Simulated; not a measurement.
# CsGeBr3 (R3m): how G0W0 depends on its starting point

One-shot GW is not self-consistent; how far does the start matter for CsGeBr3 (R3m)?

Method: G0W0 on several functionals, plane waves, PAW.

In doubt: masses and optical values from hybrid runs of this build are listed as unsure (steps 3, 4), which bears on the screening that GW takes from such a start.

### 1. Starting point

Symmetry: R3m, No. 160, trigonal system. The conventional cell has a = 7.939 Å, b = 7.939 Å, c = 10.005 Å, α = 90.00°, β = 90.00°, γ = 120.00°. Nearest to Cs lie 12 Br at 3.97 to 4.09 Å. Nearest to Ge lie 6 Br at 2.55 to 3.14 Å. Nearest to Br lie 2 Ge at 2.55 to 3.14 Å and 4 Cs at 3.97 to 4.09 Å. Farther neighbours and most contacts between anions are not listed.

The cell and positions are those that the Materials Project relaxed with its own functionals (PBE, PBE+U or r2SCAN), kept fixed. Spin-orbit coupling is left out unless a step names it. The default PAW set here is soft_2. Its files were made with PBE.

### 2. G0W0 on PBE

G0W0 replaces the xc potential by the self-energy, built once from these orbitals. Only a window of levels is corrected, while the sums run over the empty bands that the input names.

This step: G0W0 on PBE, plane waves, PAW.

input.yaml reads:

```yaml
crystal:
  lattice:
    - [3.9692828316, 2.2916665113, 3.3349688208]
    - [-3.9692828316, 2.2916665113, 3.3349688208]
    - [0.0, -4.5833330226, 3.3349688208]
  atoms:
    - { symbol: Cs, position: [0.00130404, 0.00130404, 0.00130404] }
    - { symbol: Ge, position: [0.47708291, 0.47708291, 0.47708291] }
    - { symbol: Br, position: [0.02866813, 0.50547246, 0.50547246] }
    - { symbol: Br, position: [0.50547246, 0.50547246, 0.02866813] }
    - { symbol: Br, position: [0.50547246, 0.02866813, 0.50547246] }
kpoints:
  mp_grid: { grid: [4, 4, 4] }
hamiltonian:
  xc: pbe
scf:
  occupations: { method: fixed }
gw:
  n_empty_bands: 998
  ecut_chi: 180.0
  qp_bands: [v2, c2]
  qp_kpoints: band_edges
  screening: { model: contour_deformation }
```

On the command line:

```console
$ dft run input.yaml --threads 3 --pin off --max-ram 64512MiB --backend cuda --events-out ev --progress --plain --runs-dir out --devices 1 --max-vram 24GiB  # rebuilt from the run's record
```

Numbers of over 12 decimals in the logs are rounded to 6 here.

Log:

```text
GPUs: using 1 of 1 available (devices: 1).
Engine: dft, x86_64-unknown-linux-gnu
Pseudopotentials: kind: paw
Pseudopotential: Cs, paw, valence charge 9, recommended cutoff 420 eV (normal), Cs.paw
Pseudopotential: Ge, paw, valence charge 14, recommended cutoff 420 eV (normal), Ge.paw
Pseudopotential: Br, paw, valence charge 7, recommended cutoff 420 eV (normal), Br.paw
Functional definition: PBE
  parameter kappa = 0.804
  parameter beta = 0.066725
  exchange = pbe_x(kappa = kappa, mu = beta*pi^2/3)
  correlation = pbe_c(beta = beta)
device memory: the entry about to start is reckoned to put 1.2 GiB on a device that reports 77.8 GiB free (of which the cap on the GPU budget leaves the run 24.0 GiB)
GPU FFT provider: cuFFT
GPU libraries: cuBLAS 13.8.2, cuFFT 12.4.0, cuSOLVER 12.3.4
Crystal: 5 atoms, lattice volume = 182.015 Å³
Basis set: ecut = 420 eV, 3569 PW (Γ)
Bands: 27, of which v1, the nominal top of the filled ones, is band 22 counted from 1 (21 counted from 0)
Symmetry: 6 space group operations
Space group: R3m (ITA 160), of the structure as read, at distance tolerance 5.7e-5 Å
k-points: 13 of 64 (time reversal used)
Non-local potential: Cs, projectors of the file, l = 0: 3, l = 1: 2, l = 2: 2, l = 3: 2
Non-local potential: Ge, projectors of the file, l = 0: 2, l = 1: 2, l = 2: 3, l = 3: 1
Non-local potential: Br, projectors of the file, l = 0: 2, l = 1: 2, l = 2: 2
PAW form: soft (Blöchl's): semilocal exchange-correlation on the pseudo side does not see the compensation charge
PAW one-centre angular grid: Cs, 194 points (default); XC on 64 Gauss nodes
PAW one-centre angular grid: Ge, 590 points (default); XC on 64 Gauss nodes
PAW one-centre angular grid: Br, 110 points (default); XC on 64 Gauss nodes
Initial density: superposition of atomic densities (neutral atoms: chi_scale 0, normalization atom), corrected by the library's trained network
Initial wavefunctions: pseudopotential atomic-orbital guess
GPU buffer pool allocated for 64000 grid points (all kernels)
GPU transforms: local potential and band sums: pruned to the plane-wave sphere, on 40×40×40
Functional: x = pbe(κ = 0.804, μ = 0.219515), c = pbe(β = 0.066725)
SCF iter   1: F=—  HF=-18320.941313 eV  |F-HF|=—  |Δ(HF+E_count)|=         —  Δρ=1.08e-3  dr2=2.93e-3  ethr=1.77e-3  ⟨swp⟩=5.8  Hψ=1457  notcnv=0  defer=34
preconditioner: auto → Resta (q_TF=auto, 2.153 Å⁻¹)  ε∞=3.3  [insulator: Δε(μ)=1.226 eV  Ē_g=10.367 eV  n_scr=26 (ndim 8)  ℏωp=15.6 eV  f_vac=0.040  ε∞_Penn≈3.3]
SCF iter   2: F=—  HF=-18320.941339 eV  |F-HF|=—  |Δ(HF+E_count)|=   2.60e-5  Δρ=4.94e-4  dr2=3.50e-4  ethr=6.65e-6  ⟨swp⟩=3.2  Hψ=845  notcnv=0  defer=38
SCF iter   3: F=—  HF=-18320.941495 eV  |F-HF|=—  |Δ(HF+E_count)|=   1.57e-4  Δρ=1.50e-4  dr2=2.90e-5  ethr=7.95e-7  ⟨swp⟩=2.2  Hψ=610  notcnv=0  defer=36
SCF iter   4: F=—  HF=-18320.941527 eV  |F-HF|=—  |Δ(HF+E_count)|=   3.23e-5  Δρ=3.53e-5  dr2=2.44e-6  ethr=6.58e-8  ⟨swp⟩=2.0  Hψ=637  notcnv=0  defer=34
SCF iter   5: F=—  HF=-18320.941529 eV  |F-HF|=—  |Δ(HF+E_count)|=   1.94e-6  Δρ=1.32e-5  dr2=4.03e-7  ethr=5.55e-9  ⟨swp⟩=2.0  Hψ=624  notcnv=0  defer=34
SCF iter   6: F=-18320.941530 eV  HF=-18320.941530 eV  |F-HF|=2.96e-8  |Δ(HF+E_count)|=   3.19e-7  Δρ=3.60e-6  dr2=2.65e-8  ethr=2.27e-10  ⟨swp⟩=11.4  Hψ=1633  notcnv=0
SCF 1 converged in 6 iterations: F = -18320.941530 eV  dr2 = 2.65e-8
  greatest PAW one-centre occupation: 0.998 electrons in one spin orbital (limit 2), on the Ge atom at site 1 (counted from 0), in its partial waves of l = 2
device memory: the entry about to start is reckoned to put 1.2 GiB (of the 1.4 GiB reckoned in all, the device holds 0.1 GiB already) on a device that reports 77.3 GiB free (of which the cap on the GPU budget leaves the run 23.9 GiB)
NSCF: frozen V_eff on 13 k-points, pencils in batches of 32, up to order 108
the band table was solved once the SCF had ended and its energy, with any forces and stress, was formed, with the checks that follow a solve (1646 applications of the Hamiltonian). They found nothing against the state; the energy, forces and stress were not computed again (output.eigenvalues in the input reference)
device memory: the entry about to start is reckoned to put 12.7 GiB on a device that reports 74.8 GiB free (of which the cap on the GPU budget leaves the run 24.0 GiB)
NSCF: frozen V_eff on 13 k-points
G₀W₀ screening: q 1/13
[... further progress lines ...]
device memory: the entry about to start is reckoned to put 0.6 GiB on a device that reports 65.4 GiB free (of which the cap on the GPU budget leaves the run 24.0 GiB)
NSCF: frozen V_eff on 1 k-points
device memory: the entry about to start is reckoned to put 0.6 GiB on a device that reports 65.4 GiB free (of which the cap on the GPU budget leaves the run 24.0 GiB)
NSCF: frozen V_eff on 1 k-points
device memory: the entry about to start is reckoned to put 0.6 GiB on a device that reports 65.4 GiB free (of which the cap on the GPU budget leaves the run 24.0 GiB)
NSCF: frozen V_eff on 1 k-points
SCF converged after 6 iterations
Free energy (F): -18320.941530 eV
Harris-Foulkes:  -18320.941530 eV  (|F-HF|=2.96e-8)
Internal energy: -18320.941530 eV  (E = F + TS)
E sigma→0 (E₀):  -18320.941530 eV
Fermi energy:    4.020976 eV
--- Per-component energies (eV) ---
  E_band       = -321.967600
  E_kinetic    = 651.013254
  E_local      = -4109.473094  (includes V_loc(G=0)·N_el)
  E_nonlocal   = 654.228344
  E_hartree    = 1670.036219
  E_xc         = -1042.898560
  E_vxc        = -500.743484  (∫ρ·V_xc dr)
  E_paw        = -13820.436261  (= ΣΔE_a)
  E_vpaw       = -357.063031  (= ΣTr[D̂ρ^β])
  E_aug_tail   = 0.000284  (compensation charges beyond the density's cutoff)
  E_ewald      = -2323.411715
  E_smearing   = -0.000000  (= −TS)
  E_closure    = 0.000000  (closes the sum)
  Σ components = -18320.941530   (vs F -18320.941530, Δ=0.00e0)
--- Band table (eV; the first three rows and the last of 13) ---
  k-point 0: bands = [... 18 lower, 1.6646, 1.7952, 1.7952, 1.8502, 7.0819, 7.9392, 7.9392, 8.1683, ... 1 higher]
  k-point 1: bands = [... 18 lower, 1.6043, 1.6057, 1.7252, 1.9649, 7.6248, 7.7559, 8.3704, 8.4190, ... 1 higher]
  k-point 2: bands = [... 18 lower, 1.5365, 1.5388, 1.6598, 2.4388, 6.1924, 8.5539, 8.6794, 8.9903, ... 1 higher]
  k-point 12: bands = [... 18 lower, 2.1484, 2.1484, 2.1643, 4.0210, 5.2329, 5.4342, 5.4342, 8.5895, ... 1 higher]
--- G₀W₀: contour deformation, 7 samples at zero and on the imaginary axis and 2 off it, 64 q-points, 998 empty bands' worth ---
  eigenvalues of the whole cell's RPA ε∞ on this k-mesh (on a slab, of 1 + 4πα/V) = 5.7690, 5.7690, 6.0581; static W/v taken at q = 0 is 0.170528
  gw.qp_kpoints: band_edges: 4 of 13 stored k-points solved, in 1 pass; an edge of the gap read off the rows below is read off those points alone
    valence top: of the k-points left out ik 11 came nearest to being solved in a further pass, in band 22 (counted from 1, as in the quasiparticle table): it holds the edge there only if its correction is more favourable than any solved in that band by at least 1.138 eV; those differ by 0.338 eV
    conduction bottom: of the k-points left out ik 8 came nearest to being solved in a further pass, in band 23 (counted from 1, as in the quasiparticle table): it holds the edge there only if its correction is more favourable than any solved in that band by at least 0.512 eV; those differ by 0.074 eV
  `?` marks the rows in doubt; gw_qp.tsv's column doubts and the gw_qp event give each row's grounds
    ik  band        ε_KS         Σx   Σc(E_QP)       V_xc       Z   E_QP_lin       E_QP  E_QP is
     0    21      1.7952   -19.4744     2.5548   -15.7470  0.7335     0.5086     0.6226  root ?
     0    22      1.8502   -19.2747     2.5070   -15.6193  0.7304     0.6033     0.7018  root
     0    23      7.0819    -4.1310    -3.4648    -7.7854  0.8114     7.2723     7.2715  root
     0    24      7.9392    -3.6413    -3.4424    -7.3663  0.8102     8.2238     8.2217  root
     6    21      2.1440   -19.6976     2.5109   -15.9381  0.7362     0.8322     0.8954  root ?
     6    22      3.2522   -18.0832     0.9819   -16.2295  0.7506     2.3523     2.3804  root
     6    23      5.7290    -8.8016    -3.6452   -12.7109  0.7647     5.9948     5.9930  root
     6    24      5.9021    -8.6910    -3.6731   -12.6258  0.7621     6.1656     6.1638  root
    10    21      2.1520   -19.7215     2.5092   -15.9634  0.7362     0.8403     0.9031  root ?
    10    22      3.4368   -17.6966     0.7886   -16.0720  0.7528     2.5767     2.6009  root
    10    23      5.5208    -8.7183    -3.5735   -12.5446  0.7675     5.7752     5.7736  root
    10    24      5.6766    -8.5176    -3.5924   -12.3576  0.7656     5.9257     5.9241  root
    12    21      2.1643   -19.7570     2.5088   -15.9931  0.7364     0.8492     0.9091  root ?
    12    22      4.0210   -17.9240     0.5364   -16.5773  0.7568     3.1901     3.2108  root
    12    23      5.2329    -8.4956    -3.5148   -12.2568  0.7712     5.4808     5.4794  root
    12    24      5.4342    -8.1714    -3.5338   -11.9441  0.7694     5.6746     5.6732  root
```

Elapsed: 59 s, on 1 × NVIDIA H100 80GB HBM3 (shared by 3 runs) with 3 threads of AMD EPYC 7R13 (Zen 3), shared host; peak memory 4.2 GiB; 1.7 min of CPU time.

Numbers from this step:

- bands summed: 1020
- RPA ε∞ on this mesh (eigenvalues): 5.769, 5.769, 6.058
- plane waves in the screening matrix: 1009
- q-points in the mesh: 64
- G0W0 gap on the mesh: 2.269 eV
- k of the valence top: -0.5, -0.5, -0.5
- k of the conduction bottom: -0.5, -0.5, -0.5
- starting gap on the mesh: 1.212 eV
- Z at the valence top: 0.7568
- Z at the conduction bottom: 0.7712
- least direct G0W0 gap on the computed points: 2.269 eV

The gap on the mesh goes from 1.21 eV to 2.27 eV, a correction of +1.06 eV. Between the two edge states, bare exchange in place of the xc potential would open the gap by 5.11 eV, and correlation takes back 4.05 eV.

### 3. G0W0 on HSE06

One-shot GW remembers its start. Another functional's orbitals and levels show by how much.

This step: G0W0 on HSE06, plane waves, PAW.

Changes to input.yaml since step 2:

```diff
@@ -14,3 +14,3 @@
 hamiltonian:
-  xc: pbe
+  xc: hse06
 scf:
```

Log:

```text
GPUs: using 1 of 1 available (devices: 1).
[...]
davidson cushion auto → on  (no smearing: the cushion is to keep the highest requested band from converging to the state above it; pin scf.eigensolver.cushion to override)
[...]
GPU FFT provider: cuFFT
GPU libraries: cuBLAS 13.8.2, cuFFT 12.4.0, cuSOLVER 12.3.4
Crystal: 5 atoms, lattice volume = 182.015 Å³
Basis set: ecut = 420 eV, 3569 PW (Γ)
Bands: 27, of which v1, the nominal top of the filled ones, is band 22 counted from 1 (21 counted from 0)
[... 1 set-up line as in the run before ...]
[...]
k-points: 13 of 64 (time reversal used)
[...]
GPU buffer pool allocated for 64000 grid points (all kernels)
[...]
SCF iter   1: F=—  HF=-18320.928367 eV  |F-HF|=—  |Δ(HF+E_count)|=         —  Δρ=1.28e-3  dr2=3.48e-3  ethr=1.77e-3  ⟨swp⟩=12.3  Hψ=1704  notcnv=0
[...]
SCF iter   3: F=-18320.929421 eV  HF=-18320.929367 eV  |F-HF|=5.43e-5  |Δ(HF+E_count)|=   9.01e-5  Δρ=2.35e-4  dr2=5.05e-5  ethr=7.36e-7  ⟨swp⟩=3.5  Hψ=972  notcnv=0  defer=2
SCF 1 stopped early in 3 iterations: F = -18320.929421 eV  dr2 = 5.05e-5
[...]
GPU FFT provider: cuFFT
GPU libraries: cuBLAS 13.8.2, cuFFT 12.4.0, cuSOLVER 12.3.4
[...]
GPU buffer pool allocated for 64000 grid points (all kernels)
[...]
E sigma→0 (E₀):  -18332.392684 eV
Fermi energy:    3.659398 eV
[...]
--- Band table (eV; the first three rows and the last of 13) ---
  k-point 0: bands = [... 18 lower, 0.7824, 0.9581, 0.9581, 1.0309, 7.3942, 8.2453]
  k-point 1: bands = [... 18 lower, 0.7265, 0.7556, 0.8796, 1.2289, 8.0082, 8.1147]
  k-point 2: bands = [... 18 lower, 0.6622, 0.6728, 0.8066, 1.8504, 6.4910, 8.9329]
  k-point 12: bands = [... 18 lower, 1.3125, 1.3125, 1.3243, 3.6594, 5.4783, 5.6745]
  guard bands above this table: 3 of the run's 27 bands. The solve was not asked for them (output.publish_guard_bands: true or output.eigenvalues: true publishes all)
[...]
bands read: the sum over 1020 bands ends inside a degenerate multiplet in 1 slot, whose members it reads at an even weight; the widest, k=12: bands 1020 to 1021 (counted from 1) at 1/2 each
[...]
0    21      0.9581   -19.4998     2.0894   -16.6170  0.7712     0.1501     0.1649  root
     0    22      1.0309   -19.2537     2.0549   -16.4337  0.7677     0.2517     0.2658  root
     0    23      7.3942    -4.0382    -3.2874    -7.4348  0.8387     7.5036     7.5034  root
     0    24      8.2453    -3.4892    -3.2294    -6.9057  0.8385     8.4329     8.4324  root
     3    21      1.0523   -19.5068     2.1139   -16.5852  0.7718     0.2294     0.2447  root
     3    22      1.4395   -18.0945     1.4782   -15.9250  0.7721     0.7371     0.7482  root
     3    23      7.8310    -8.8137    -3.9168   -12.9118  0.7809     8.0130     8.0122  root
     3    24      7.9099    -8.9820    -3.9937   -13.1532  0.7721     8.0883     8.0875  root
[...]
12    21      1.3243   -19.7633     2.1082   -16.8395  0.7735     0.4938     0.5088  root
    12    22      3.6594   -17.8441     0.4306   -16.7508  0.7912     2.9900     2.9967  root
    12    23      5.4783    -8.2822    -3.4010   -11.8715  0.8037     5.6670     5.6665  root
    12    24      5.6745    -7.8701    -3.4085   -11.4586  0.8018     5.8550     5.8545  root
[key lines of the parts left out:]
Free energy (F): -18332.392684 eV
```

Run time: 2.4 min. Hardware: 1 × NVIDIA H100 80GB HBM3 (shared by 3 runs) with 3 threads; peak memory 4.6 GiB; 3.2 min of CPU time.

This step gave:

| Quantity | Value |
| --- | --- |
| bands summed | 1020 |
| RPA ε∞ on this mesh (eigenvalues) | 4.310, 4.310, 4.324 |
| plane waves in the screening matrix | 1009 |
| q-points in the mesh | 64 |
| G0W0 gap on the mesh | 2.670 eV |
| k of the valence top | -0.5, -0.5, -0.5 |
| k of the conduction bottom | -0.5, -0.5, -0.5 |
| starting gap on the mesh | 1.819 eV |
| Z at the valence top | 0.7912 |
| Z at the conduction bottom | 0.8037 |
| least direct G0W0 gap on the computed points | 2.670 eV |

Against the run with 4×4×4 mesh, 998 empty bands, screening to 180 eV on PBE, the gap moves by +0.40 eV, while the start moved by +0.61 eV.

### 4. G0W0 on PBE0

This step: G0W0 on PBE0, plane waves, PAW.

Changes to input.yaml since step 3:

```diff
@@ -14,3 +14,3 @@
 hamiltonian:
-  xc: hse06
+  xc: pbe0
 scf:
```

Log:

```text
GPUs: using 1 of 1 available (devices: 1).
[...]
GPU FFT provider: cuFFT
GPU libraries: cuBLAS 13.8.2, cuFFT 12.4.0, cuSOLVER 12.3.4
Crystal: 5 atoms, lattice volume = 182.015 Å³
Basis set: ecut = 420 eV, 3569 PW (Γ)
Bands: 27, of which v1, the nominal top of the filled ones, is band 22 counted from 1 (21 counted from 0)
[... 1 set-up line as in the run before ...]
[...]
k-points: 13 of 64 (time reversal used)
[...]
3    23      8.1878    -8.7740    -3.7763   -12.5125  0.8025     8.1499     8.1499  root
     3    24      8.2725    -8.9649    -3.8482   -12.7742  0.7950     8.2335     8.2335  root
[...]
12    21      0.9436   -19.7600     1.9402   -17.2135  0.7927     0.3317     0.3373  root
    12    22      3.3346   -17.8718     0.3536   -17.0708  0.8094     2.8852     2.8872  root
    12    23      5.7951    -8.2606    -3.3019   -11.5404  0.8209     5.7730     5.7730  root
    12    24      5.9969    -7.8519    -3.3053   -11.1250  0.8192     5.9648     5.9648  root
[key lines of the parts left out:]
Free energy (F): -18331.126454 eV
Fermi energy:    3.334562 eV
```

Run time: 2.4 min. Hardware: 1 × NVIDIA H100 80GB HBM3 (shared by 3 runs) with 3 threads; peak memory 4.5 GiB; 3.2 min of CPU time.

This step gave:

```
bands summed                                 : 1020
RPA ε∞ on this mesh (eigenvalues)            : 3.739, 3.781, 3.781
plane waves in the screening matrix          : 1009
G0W0 gap on the mesh                         : 2.886 eV
k of the valence top                         : -0.5, -0.5, -0.5
k of the conduction bottom                   : -0.5, -0.5, -0.5
starting gap on the mesh                     : 2.461 eV
least direct G0W0 gap on the computed points : 2.886 eV
```

Against the run with 4×4×4 mesh, 998 empty bands, screening to 180 eV on HSE06, the gap moves by +0.22 eV, while the start moved by +0.64 eV.

### 5. Side by side

All on the 4×4×4 mesh with 998 empty bands and screening to 180 eV. Times are wall times on 1 × NVIDIA H100 80GB HBM3 (shared by 3 runs) with 3 threads of AMD EPYC 7R13 (Zen 3), shared host, good to a factor of about two.

```csv
start,starting gap (eV),shift (eV),G0W0 gap (eV),RPA ε∞ (harmonic mean),"Z (valence, conduction)",time
PBE,1.21,+1.06,2.27,5.86,"0.76, 0.77",59 s
HSE06,1.82,+0.85,2.67,4.31,"0.79, 0.80",2.4 min
PBE0,2.46,+0.43,2.89,3.77,"0.81, 0.82",2.4 min
```

The parts of the quasiparticle energy at the two band edges (eV; QP = start + Σx + Σc − Vxc):

```csv
run,edge,start,Σx,Σc,Vxc,Z,QP
PBE,valence top,4.02,-17.92,0.54,-16.58,0.76,3.21
PBE,conduction bottom,5.23,-8.50,-3.51,-12.26,0.77,5.48
HSE06,valence top,3.66,-17.84,0.43,-16.75,0.79,3.00
HSE06,conduction bottom,5.48,-8.28,-3.40,-11.87,0.80,5.67
PBE0,valence top,3.33,-17.87,0.35,-17.07,0.81,2.89
PBE0,conduction bottom,5.80,-8.26,-3.30,-11.54,0.82,5.77
```

For a hybrid start, Vxc holds its share of exact exchange.

### 6. Summary of results

| Property | Result |
| --- | --- |
| G0W0@PBE | 2.27 eV (start 1.21 eV) |
| G0W0@HSE06 | 2.67 eV (start 1.82 eV) |
| G0W0@PBE0 | 2.89 eV (start 2.46 eV) |
| known limits | not at the basis limit; no spin-orbit coupling |

What this shows: The starting gaps span 1.25 eV and the G0W0 gaps 0.62 eV. Between PBE and PBE0, 0.62 eV of the 1.25 eV survives, 49 %. PBE0 screens less than PBE (ε∞ 3.77 against 5.86). Of the 0.62 eV by which its G0W0 gap is higher, the correlation part gives +0.40 eV, and exchange with the one-particle terms, which follow the orbitals, +0.22 eV. The smallest correction, +0.43 eV, is on PBE0, the start nearest to reproducing itself. Bands and cutoff are finite, so the gap is not at the basis limit. The miss can reach some tenths of an eV and take either sign; the mesh is an error of its own. The program warns that the mesh is coarse for exact exchange, which bears on the hybrid start's gap. The many-body steps are scalar-relativistic: spin-orbit coupling is not in them.

[Paths, hosts, dates, memory and timing lines, banners, echoed tables and standing remarks are left out of the program output.]

[Logs are printed without paths, hosts, clocks, repeated set-up lines and the standing remarks that a program may print on its own settings, such as how far it seeks lower states.]

[Runs of the session that timed out or met a known fault of the program may be left out.]

[Cells called generated may have been cut or substituted from an entry of the Crystallography Open Database or the Materials Project.]

[Hosts, paths, dates, database ids (printed as entryN), source tags and the programs' standing remarks are cut or masked in the printed files.]
